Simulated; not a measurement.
# Cs2PbI2Cl2 (I4/mmm): G0W0 against the exchange fraction of its start, part 2 of 2

How do the start's gap and the G0W0 gap of Cs2PbI2Cl2 (I4/mmm) follow the exact-exchange fraction?

G0W0 on a series of starts, plane waves, PAW. Known limits of the many-body steps: not at the basis limit; no spin-orbit coupling.

So far. Step 4 (Start PBE with 30 % exact exchange): Against the run with 4×4×4 mesh, 1090 empty bands, screening to 130 eV, PAW set soft_1 files on PBE with 15 % exact exchange, the gap moves by +0.32 eV, while the start moved by +0.86 eV.

## 5. Start PBE with 35 % exact exchange

This step: G0W0 on PBE with a share 0.35 of exact exchange, plane waves, PAW; PAW set soft_1.

File input.yaml:

```yaml
crystal:
  lattice:
    - [-2.8838975, 2.8838975, 9.7428095]
    - [2.8838975, -2.8838975, 9.7428095]
    - [2.8838975, 2.8838975, -9.7428095]
  atoms:
    - { symbol: Cs, position: [0.368645, 0.368645, 0.0] }
    - { symbol: Cs, position: [0.631355, 0.631355, 0.0] }
    - { symbol: Pb, position: [0.0, 0.0, 0.0] }
    - { symbol: I, position: [0.166328, 0.166328, 0.0] }
    - { symbol: I, position: [0.833672, 0.833672, 0.0] }
    - { symbol: Cl, position: [0.5, 0.0, 0.5] }
    - { symbol: Cl, position: [0.0, 0.5, 0.5] }
kpoints:
  mp_grid: { grid: [4, 4, 4] }
hamiltonian:
  xc: { exchange: pbe, correlation: pbe, exx: { coeff: 0.35 } }
  pseudopotentials: { kind: paw, paw: { folder: soft_1 } }
scf:
  occupations: { method: fixed }
gw:
  n_empty_bands: 1090
  ecut_chi: 130.0
  qp_bands: [v2, c2]
  qp_kpoints: band_edges
  screening: { model: contour_deformation }
```

On the command line:

```
$ dft run input.yaml --threads 2 --pin off --max-ram 92160MiB --backend cuda --events-out ev --progress --plain --runs-dir out --devices 1 --max-vram 13GiB
```

Numbers of over 12 decimals in the logs are rounded to 6 here.

Log:

```text
GPUs: using 1 of 1 available (devices: 1).
[...]
GPU FFT provider: cuFFT
GPU libraries: cuBLAS 13.8.2, cuFFT 12.4.0, cuSOLVER 12.3.4
Crystal: 7 atoms, lattice volume = 324.119 Å³
Basis set: ecut = 420 eV, 6401 PW (Γ)
Bands: 48, of which v1, the nominal top of the filled ones, is band 40 counted from 1 (39 counted from 0)
Symmetry: 16 space group operations
[...]
k-points: 13 of 64
[...]
2    41      6.1550    -7.2295    -2.9442   -10.2312  0.8574     6.2125     6.2125  root
     2    42      6.2645    -7.5765    -2.9801   -10.6247  0.8554     6.3327     6.3326  root
[...]
11    39      0.7985   -17.0073     1.2429   -15.3163  0.8295     0.3485     0.3505  root
    11    40      1.1590   -16.9717     0.8164   -15.7829  0.8365     0.7855     0.7866  root
    11    41      7.3245    -7.3948    -2.8771   -10.3199  0.8568     7.3726     7.3726  root
    11    42      7.8152    -7.8227    -3.1068   -10.9994  0.8461     7.8851     7.8851  root
[key lines of the parts left out:]
Free energy (F): -40471.110651 eV
Fermi energy:    1.649512 eV
```

It took 8.3 min on 1 × NVIDIA H100 80GB HBM3 (shared by 6 runs) with 2 threads of AMD EPYC 7R13 (Zen 3), shared host; peak memory 6.8 GiB.

Numbers from this step:

```yaml
bands_summed: 1130
rpa_eps_infinity_on_this_mesh_eigenvalues: 2.484, 2.484, 2.614
plane_waves_in_the_screening_matrix: 1087
g0w0_gap_on_the_mesh: 4.852 eV
k_of_the_valence_top: 0, 0, -0.5
k_of_the_conduction_bottom: 0, 0, -0.5
starting_gap_on_the_mesh: 4.505 eV
least_direct_g0w0_gap_on_the_computed_points: 4.852 eV
```

Against the run with 4×4×4 mesh, 1090 empty bands, screening to 130 eV, PAW set soft_1 files on PBE with 30 % exact exchange, the gap moves by +0.10 eV, while the start moved by +0.29 eV.

## 6. Start PBE with 40 % exact exchange

This step: G0W0 on PBE with a share 0.4 of exact exchange, plane waves, PAW; PAW set soft_1.

Edit input.yaml of step 5 so:

```diff
@@ -16,3 +16,3 @@
 hamiltonian:
-  xc: { exchange: pbe, correlation: pbe, exx: { coeff: 0.35 } }
+  xc: { exchange: pbe, correlation: pbe, exx: { coeff: 0.4 } }
   pseudopotentials: { kind: paw, paw: { folder: soft_1 } }
```

Log:

```text
GPUs: using 1 of 1 available (devices: 1).
[...]
GPU FFT provider: cuFFT
GPU libraries: cuBLAS 13.8.2, cuFFT 12.4.0, cuSOLVER 12.3.4
Crystal: 7 atoms, lattice volume = 324.119 Å³
Basis set: ecut = 420 eV, 6401 PW (Γ)
Bands: 48, of which v1, the nominal top of the filled ones, is band 40 counted from 1 (39 counted from 0)
Symmetry: 16 space group operations
[...]
k-points: 13 of 64
[...]
2    41      6.2743    -7.1741    -2.9014   -10.0613  0.8627     6.2601     6.2601  root
     2    42      6.3855    -7.5195    -2.9376   -10.4523  0.8609     6.3807     6.3807  root
[...]
11    39      0.5733   -17.0053     1.1785   -15.5417  0.8364     0.2875     0.2882  root
    11    40      0.9640   -16.9901     0.7650   -15.9940  0.8431     0.7325     0.7329  root
    11    41      7.4485    -7.3326    -2.8351   -10.1410  0.8624     7.4219     7.4219  root
    11    42      7.9502    -7.7346    -3.0539   -10.7751  0.8523     7.9367     7.9367  root
[key lines of the parts left out:]
Free energy (F): -40474.767621 eV
Fermi energy:    1.472767 eV
```

It took 8.2 min on 1 × NVIDIA H100 80GB HBM3 (shared by 6 runs) with 2 threads; peak memory 6.8 GiB.

This step gave:

| Quantity | Value |
| --- | --- |
| bands summed | 1130 |
| RPA ε∞ on this mesh (eigenvalues) | 2.411, 2.411, 2.543 |
| plane waves in the screening matrix | 1087 |
| G0W0 gap on the mesh | 4.951 eV |
| k of the valence top | 0, 0, -0.5 |
| k of the conduction bottom | 0, 0, -0.5 |
| starting gap on the mesh | 4.802 eV |
| least direct G0W0 gap on the computed points | 4.951 eV |

Against the run with 4×4×4 mesh, 1090 empty bands, screening to 130 eV, PAW set soft_1 files on PBE with 35 % exact exchange, the gap moves by +0.10 eV, while the start moved by +0.30 eV.

## 7. The series

All with 4×4×4 mesh, 1090 empty bands, screening to 130 eV, PAW set soft_1 files. The hybrids mix exact exchange into PBE; the row at zero is PBE. Times are wall times on 1 × NVIDIA H100 80GB HBM3 (shared by 6 runs) with 2 threads of AMD EPYC 7R13 (Zen 3), shared host, good to a factor of about two.

```tsv
exact-exchange fraction	starting gap (eV)	G0W0 gap (eV)	shift (eV)	mean RPA ε∞	time
0	2.52	4.05	+1.53	3.36	2.9 min
0.15	3.35	4.43	+1.08	2.91	8.8 min
0.3	4.21	4.75	+0.54	2.61	8.1 min
0.35	4.51	4.85	+0.35	2.53	8.3 min
0.4	4.80	4.95	+0.15	2.45	8.2 min
```

How the two edges are built up, in eV (the quasiparticle level is the starting level plus Σx plus Σc less Vxc):

```tsv
run	edge	start	Σx	Σc	Vxc	Z	QP
PBE	valence top	2.85	-18.25	1.04	-16.15	0.78	1.80
PBE	conduction bottom	5.37	-7.63	-3.27	-11.38	0.81	5.85
PBE with 40 % exact exchange	valence top	1.47	-18.38	0.59	-17.62	0.85	1.31
PBE with 40 % exact exchange	conduction bottom	6.27	-7.17	-2.90	-10.06	0.86	6.26
```

For a hybrid start, Vxc holds its share of exact exchange.

## 8. Outcome

* PBE: start 2.52 eV, G0W0 4.05 eV
* PBE with 15 % exact exchange: start 3.35 eV, G0W0 4.43 eV
* PBE with 30 % exact exchange: start 4.21 eV, G0W0 4.75 eV
* PBE with 35 % exact exchange: start 4.51 eV, G0W0 4.85 eV
* PBE with 40 % exact exchange: start 4.80 eV, G0W0 4.95 eV
* known limits: not at the basis limit; no spin-orbit coupling

What this shows: From 0 to 0.4 the starting gap changes by +2.29 eV and the G0W0 gap by +0.91 eV, while the mean ε∞ goes from 3.36 to 2.45. The correction stays positive over the whole series, so no start here reproduces itself. Bands and cutoff are finite, so the gap is not at the basis limit. The miss can reach some tenths of an eV and take either sign; the mesh is an error of its own. The program warns that the mesh is coarse for exact exchange, which bears on the hybrid start's gap. Where an edge is built on 6p states of lead, bismuth or thallium, scalar-relativistic gaps usually stand too wide, by a few tenths to over one eV. The many-body steps are scalar-relativistic: spin-orbit coupling is not in them.

[Paths, hosts, dates, memory and timing lines, banners, echoed tables and standing remarks are left out of the program output.]

[Logs are printed without paths, hosts, clocks, repeated set-up lines and the standing remarks that a program may print on its own settings, such as how far it seeks lower states.]

[Runs of the session that timed out or met a known fault of the program may be left out.]

[Cells called generated may have been cut or substituted from an entry of the Crystallography Open Database or the Materials Project.]

[Hosts, paths, dates, database ids (printed as entryN), source tags and the programs' standing remarks are cut or masked in the printed files.]
